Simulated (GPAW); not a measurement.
# Magnetic state of VAu4 from several starts, part 2 of 2

Wanted: the moments of VAu4 and the energy of each order that was tried.

GPAW 26.7.0; PBE; plane waves with GPAW's PAW setups, scalar-relativistic.

So far. Step 2 (Start 1: ferro +): After 16 cycles the largest moment stands at 1.79 μB.

**3. Start 2: antiferro q=(0,0,1/2) +-**

Reversing part of the moments tests the sign of the couplings between them.

The cell is doubled to 10 atoms to hold this order. Its mesh is chosen so that both cells sample the same points.

The input, order2.py:

```python
import json
import numpy as np
from ase import Atoms
from ase.parallel import paropen, parprint
from gpaw import GPAW

atoms = Atoms(['V', 'V', 'Au', 'Au', 'Au', 'Au', 'Au', 'Au', 'Au', 'Au'],
    cell=[[-3.24552517, 3.24552517, 2.01502802],
         [3.24552517, -3.24552517, 2.01502802],
         [6.49105035, 6.49105035, -4.03005604]],
    scaled_positions=[[0.0, 0.0, 0.0],
         [0.0, 0.0, 0.5],
         [0.60341642, 0.20474355, 0.40407998],
         [0.60341642, 0.20474355, 0.90407998],
         [0.39658358, 0.79525645, 0.09592002],
         [0.39658358, 0.79525645, 0.59592002],
         [0.20474355, 0.39658358, 0.30066357],
         [0.20474355, 0.39658358, 0.80066356],
         [0.79525645, 0.60341642, 0.19933644],
         [0.79525645, 0.60341642, 0.69933644]],
    pbc=True,
    magmoms=[1.5, -1.5, 0.0, 0.0, 0.0, 0.0, 0.0, 0.0, 0.0, 0.0])
atoms.calc = GPAW(mode={'name': 'pw', 'ecut': 550},
    xc='PBE',
    kpts={'size': (10, 10, 5), 'gamma': True},
    occupations={'name': 'fermi-dirac', 'width': 0.05},
    convergence={'density': 1e-05, 'energy': 1e-05},
    maxiter=200,
    symmetry={'tolerance': 1e-4},
    txt='order2.txt')
e = atoms.get_potential_energy(force_consistent=True)
res = {'free_energy': e, 'energy_sigma0': atoms.get_potential_energy(), 'fermi_energy': atoms.calc.get_fermi_level()}
res['moments'] = atoms.get_magnetic_moments().tolist()
res['total'] = atoms.get_magnetic_moment()
parprint('site moments (muB):', np.round(res['moments'], 3))
parprint(f"total moment: {res['total']:.3f} muB")
parprint(f'free energy: {e:.6f} eV')
atoms.calc.write('order2.gpw')
with paropen('results.json', 'w') as f:
    json.dump(res, f)
```

Command:

```
$ OMP_NUM_THREADS=1 mpirun -n 4 gpaw python order2.py > order2.log
```

Log:

```text
site moments (muB): [ 2.009 -2.009 -0.018  0.018  0.018 -0.018  0.    -0.    -0.     0.   ]
total moment: -0.000 muB
free energy: -42.441820 eV

--- order2.txt ---
Input parameters:
  mode=PW(ecut=550),
  convergence={'density': 1e-05, 'energy': 1e-05},
  kpts=MonkhorstPack(size=(10, 10, 5), gamma=True),
  maxiter=200,
  occupations=Occupations(name='fermi-dirac', width=0.05),
  symmetry=Symmetry(tolerance=0.0001),
  xc=XC(name='PBE')

Diagonalizing LCAO Hamiltonian
Converting LCAO to pw mode

          Au        Au
            Auu
                      Auu
       V       Au       Au
                 V

Atoms  # Å, Bohr magnetons
|   | symbol |        x |         y |         z |    initial magnetic moments |
|---|--------|----------|-----------|-----------|-----------------------------|
| 0 |      V | 0.000000 |  0.000000 |  0.000000 | ( 0.0000,  0.0000,  1.5000) |
| 1 |      V | 3.245525 |  3.245525 | -2.015028 | ( 0.0000,  0.0000, -1.5000) |
| 2 |     Au | 1.329001 |  3.916806 |  0.000000 | ( 0.0000,  0.0000,  0.0000) |
| 3 |     Au | 4.574526 |  7.162332 | -2.015028 | ( 0.0000,  0.0000,  0.0000) |
| 4 |     Au | 1.916525 | -0.671281 |  2.015028 | ( 0.0000,  0.0000,  0.0000) |
| 5 |     Au | 5.162050 |  2.574244 | -0.000000 | ( 0.0000,  0.0000,  0.0000) |
| 6 |     Au | 2.574244 |  1.329001 | -0.000000 | ( 0.0000,  0.0000,  0.0000) |
| 7 |     Au | 5.819769 |  4.574526 | -2.015028 | ( 0.0000,  0.0000,  0.0000) |
| 8 |     Au | 0.671281 |  1.916525 |  2.015028 | ( 0.0000,  0.0000,  0.0000) |
| 9 |     Au | 3.916806 |  5.162050 | -0.000000 | ( 0.0000,  0.0000,  0.0000) |

Unit cell  # Å
| periodic |         x |         y |         z |   lengths |     angles |
|----------|-----------|-----------|-----------|-----------|------------|
|      yes | -3.245525 |  3.245525 |  2.015028 |  5.012704 |  99.299273 |
|      yes |  3.245525 | -3.245525 |  2.015028 |  5.012704 |  99.299273 |
|      yes |  6.491050 |  6.491050 | -4.030056 | 10.025409 | 132.595440 |

Number of symmetries: 2

BZ-sampling:
  Number of BZ points: 500
  Number of IBZ points: 252

  Monkhorst-Pack size: [10, 10, 5]
  Monkhorst-Pack shift: [0.05, 0.05, 0.0]

Plane wave coefficients: 5016
Cutoff: 550.0 eV

Spin-components: 2 (collinear spins)
Bands:           73
Projectors:      60
Spin-degeneracy: 1
Datatype:        complex128

Parallelization:
  kpt:    4
  domain: 1
  band:   1

Density:
  Valence electrons: 114.0
  Components: 2
  Grid points: [28 28 56]
  Charge: 0.0  # |e|

Potential:
  Grid points: [28 28 56]

[... setups left out ...]
Reference energy: -4184427.159998  # eV

eigensolver:
  PPCG
  Converge bands: occupied
  niter=2

density mixing:
  MSR1-Mixer
  Pratt-step length: 0.05
  Maximum mixing coefficient: 0.75
  Old densities: 10
  SVD Regularization: 0.005
  Good broyden scale: 1.0
  Trust region scale: 1.0
  Backstep threshold: 4.0
  History deletion threshold: 6.0
  Fourier metric: weight=20.0, sigma=0.015

occupation numbers:
  Fermi-Dirac:
    width: 0.0500  # eV

poisson solver:
  ecut: 4400.0  # eV

xc functional:
  name: PBE with 2 nearest neighbor stencil

convergence criteria:
- Maximum integral of absolute [dens]ity change: 1e-05 electrons / valence electron
- Maximum [total energy] change in last 3 cyles: 1e-05 eV / valence electron
- Maximum integral of absolute [eigenst]ate change: 4e-08 eV^2 / valence electron
maximum number of iterations: 200

SCF iterations
|iter     |      energy | eigst |  dens |  magmom |
|---------|-------------|-------|-------|---------|
|iter:   1|       0s |  -50.749819 | +0.23 |       |  +0.0000|
|iter:   2|      87s |  -45.807560 | -1.04 | -0.82 |  +0.0000|
|iter:   3|     174s |  -43.889165 | -1.52 | -1.03 |  -0.0000|
|iter:   4|     261s |  -42.467568 | -1.40 | -1.20 |  +0.0000|
|iter:   5|     347s |  -42.307973 | -1.79 | -1.51 |  -0.0000|
|iter:   6|     434s |  -42.325069 | -3.09 | -1.81 |  +0.0000|
|iter:   7|     521s |  -42.374878 | -2.90 | -1.87 |  -0.0009|
|iter:   8|     608s |  -42.601079 | -2.73 | -2.27 |  +0.0248|
|iter:   9|     695s |  -42.399199 | -2.93 | -1.55 |  +0.0000|
|iter:  10|     782s |  -42.404832 | -3.66 | -2.44 |  +0.0006|
|iter:  11|     869s |  -42.405246 | -4.35 | -2.76 |  +0.0009|
|iter:  12|     956s |  -42.405300c| -4.92 | -3.22 |  +0.0005|
|iter:  13|    1043s |  -42.405306c| -5.46 | -3.45 |  +0.0004|
|iter:  14|    1130s |  -42.405322c| -5.83 | -3.77 |  +0.0002|
|iter:  15|    1218s |  -42.405320c| -6.11 | -3.86 |  +0.0002|
|iter:  16|    1305s |  -42.405319c| -6.81 | -4.04 |  +0.0001|
|iter:  17|    1392s |  -42.405316c| -7.10 | -4.50 |  +0.0000|
|iter:  18|    1478s |  -42.405321c| -7.49c| -4.66 |  +0.0001|
|iter:  19|    1563s |  -42.405322c| -7.22 | -4.50 |  -0.0000|
|iter:  20|    1603s |  -42.405323c| -7.47c| -4.90 |  -0.0000|
|iter:  21|    1642s |  -42.405326c| -7.62c| -5.19c|  -0.0000|

Converged in 21 steps
Energy contributions relative to reference atoms: (reference = -4184427.159998)

Energy contributions:
  Kinetic:         -82.515170
  Coulomb:          67.819452
  Zero:              1.591387
  External:          0.000000
  Xc:              -29.264502
  Entropy:          -0.072987
  Spinorbit:         0.000000
  ----------------------------
  Free energy:     -42.441820
  Extrapolated:    -42.405326

dipole moment: (-15.430189, -15.430189, -9.579948)  # |e|*Ang

Total magnetic moment: (0.000000, 0.000000, -0.000011)

Local magnetic moments
|        x |        y |         z |
|----------|----------|-----------|
| 0.000000 | 0.000000 |  2.008655 |  # V    0
| 0.000000 | 0.000000 | -2.008663 |  # V    1
| 0.000000 | 0.000000 | -0.017884 |  # Au   2
| 0.000000 | 0.000000 |  0.017885 |  # Au   3
| 0.000000 | 0.000000 |  0.017885 |  # Au   4
| 0.000000 | 0.000000 | -0.017884 |  # Au   5
| 0.000000 | 0.000000 |  0.000152 |  # Au   6
| 0.000000 | 0.000000 | -0.000151 |  # Au   7
| 0.000000 | 0.000000 | -0.000151 |  # Au   8
| 0.000000 | 0.000000 |  0.000152 |  # Au   9

Fermi level: 9.787
Eigenvalues  # (at kpt = [0.000, 0.000, 0.000])
| band index |      eig [eV] | occ [0-1] |      eig [eV] | occ [0-1] |
|------------|---------------|-----------|---------------|-----------|
|          0 |       -55.491 |     1.000 |       -55.491 |     1.000 |
|        ... |               |           |               |           |
|         47 |         7.177 |     1.000 |         7.177 |     1.000 |
|         48 |         7.314 |     1.000 |         7.314 |     1.000 |
|         49 |         7.371 |     1.000 |         7.371 |     1.000 |
|         50 |         7.485 |     1.000 |         7.485 |     1.000 |
|         51 |         7.634 |     1.000 |         7.634 |     1.000 |
|         52 |         9.108 |     1.000 |         9.108 |     1.000 |
|         53 |         9.278 |     1.000 |         9.278 |     1.000 |
|         54 |         9.624 |     0.963 |         9.624 |     0.963 |
|         55 |         9.914 |     0.074 |         9.914 |     0.074 |
|         56 |        10.183 |     0.000 |        10.183 |     0.000 |
|         57 |        10.703 |     0.000 |        10.703 |     0.000 |
|         58 |        10.879 |     0.000 |        10.879 |     0.000 |
|         59 |        11.012 |     0.000 |        11.012 |     0.000 |
|         60 |        11.154 |     0.000 |        11.154 |     0.000 |
|         61 |        11.491 |     0.000 |        11.491 |     0.000 |
|         62 |        11.499 |     0.000 |        11.499 |     0.000 |
|        ... |               |           |               |           |
|         72 |        17.131 |     0.000 |        17.131 |     0.000 |

No gap
No difference between direct/indirect transitions
```

Run time: 30 min. Hardware: 4 MPI ranks of Arm Neoverse V2, shared host; peak memory 4.5 GiB.

Spin moment in the augmentation sphere by atom:

| atom | spin moment in the augmentation sphere (μB) |
| --- | --- |
| V1 | 2.01 |
| V2 | -2.01 |
| Au3 | -0.02 |
| Au4 | 0.02 |
| Au5 | 0.02 |
| Au6 | -0.02 |
| Au7 | 0.00 |
| Au8 | 0.00 |
| Au9 | 0.00 |
| Au10 | 0.00 |

Numbers from this step:

```yaml
magnetization: 0 μB
final_state: antiferromagnetic
```

It lies 52.0 meV a seeded atom under the first start, and its largest moment is 2.01 μB against 1.79 μB.

**4. Start 3: no spin polarisation**

This run holds no moments, which gives a state to set the others against.

The input, nospin.py:

```python
import json
import numpy as np
from ase import Atoms
from ase.parallel import paropen, parprint
from gpaw import GPAW

atoms = Atoms(['V', 'Au', 'Au', 'Au', 'Au'],
    cell=[[-3.24552517, 3.24552517, 2.01502802],
         [3.24552517, -3.24552517, 2.01502802],
         [3.24552517, 3.24552517, -2.01502802]],
    scaled_positions=[[0.0, 0.0, 0.0],
         [0.60341642, 0.20474355, 0.80815997],
         [0.39658358, 0.79525645, 0.19184003],
         [0.20474355, 0.39658358, 0.60132713],
         [0.79525645, 0.60341642, 0.39867287]],
    pbc=True)
atoms.calc = GPAW(mode={'name': 'pw', 'ecut': 550},
    xc='PBE',
    kpts={'size': (10, 10, 10), 'gamma': True},
    occupations={'name': 'fermi-dirac', 'width': 0.05},
    convergence={'density': 1e-05, 'energy': 1e-05},
    maxiter=200,
    symmetry={'tolerance': 1e-4},
    txt='nospin.txt')
e = atoms.get_potential_energy(force_consistent=True)
res = {'free_energy': e, 'energy_sigma0': atoms.get_potential_energy(), 'fermi_energy': atoms.calc.get_fermi_level()}
parprint(f'free energy: {e:.6f} eV')
atoms.calc.write('nospin.gpw')
with paropen('results.json', 'w') as f:
    json.dump(res, f)
```

Command:

```
$ OMP_NUM_THREADS=1 mpirun -n 4 gpaw python nospin.py > nospin.log
```

Log:

```text
free energy: -20.853177 eV

--- nospin.txt ---
Input parameters:
  mode=PW(ecut=550),
  convergence={'density': 1e-05, 'energy': 1e-05},
  kpts=MonkhorstPack(size=(10, 10, 10), gamma=True),
  maxiter=200,
  occupations=Occupations(name='fermi-dirac', width=0.05),
  symmetry=Symmetry(tolerance=0.0001),
  xc=XC(name='PBE')

Diagonalizing LCAO Hamiltonian
Converting LCAO to pw mode

          Au
            Auu
[...]
|        ... |               |           |
|         20 |         6.374 |     2.000 |
|         21 |         6.374 |     2.000 |
|         22 |         6.391 |     2.000 |
|         23 |         7.301 |     2.000 |
[...]
|         33 |        12.925 |     0.000 |
|         34 |        16.865 |     0.000 |
|         35 |        17.113 |     0.000 |
|        ... |               |           |
|         38 |        18.794 |     0.000 |

No gap
No difference between direct/indirect transitions

[key lines of the parts left out:]
Free energy:     -20.853177
Converged in 13 steps
dipole moment: (-7.773151, -7.773151, -4.826065)  # |e|*Ang
Fermi level: 9.923
```

Wall time 77 s (4 MPI ranks); peak memory 1.1 GiB.

This step gave:

- final state: non-magnetic (no spin polarisation)

It lies 316 meV a seeded atom over the first start.

**5. Ranking**

These are free energies at a smearing of 0.05 eV, so its entropy term is in the differences. They are divided by the number of seeded atoms, so that cells of unlike size compare. Wavevectors q in the names are fractions of the reciprocal vectors of the first run's cell.

Orders:

| start | final state | typed order kept | energy over the lowest (meV a seeded atom) | largest site moment (μB) | net moment (μB a primitive cell) | mesh matched | CPU time (s) |
| --- | --- | --- | --- | --- | --- | --- | --- |
| ferro + | ferromagnetic | yes | 52.02 | 1.788 | 1.963 | yes | 758.7 |
| antiferro q=(0,0,1/2) +- | antiferromagnetic | yes | 0 | 2.009 | 0 | yes | 7108 |
| no spin polarisation | non-magnetic | - | 367.7 | 0 | 0 | yes | 306.3 |

**6. Summary of results**

| Property | Result |
| --- | --- |
| lowest state found | antiferromagnetic (typed antiferro q=(0,0,1/2) +-) |
| largest site moment | 2.01 μB |
| next state | ferromagnetic, 52.0 meV a seeded atom higher |
| energy gained by spin polarisation | 368 meV a seeded atom |

The lowest state found is antiferromagnetic, reached from the start antiferro q=(0,0,1/2) +-, with moments up to 2.01 μB. The next state costs 52 meV a seeded atom. Forming the largest moments gains far more than ordering them, so they should outlast the ordering temperature. This is the lowest of 3 finished starts, no proof of the ground state.

[Logs and program files are shortened in this print: banners, set-up blocks, solver, clock and traceback lines can be left out without a mark of their own.]

[Logs are printed without paths, hosts, clocks, repeated set-up lines and the standing remarks that a program may print on its own settings, such as how far it seeks lower states.]

[Hosts, paths, dates, database ids (printed as entryN), source tags and the programs' standing remarks are cut or masked in the printed files.]

[Where a cell is said to come from a database of computed structures, the database is the Materials Project.]
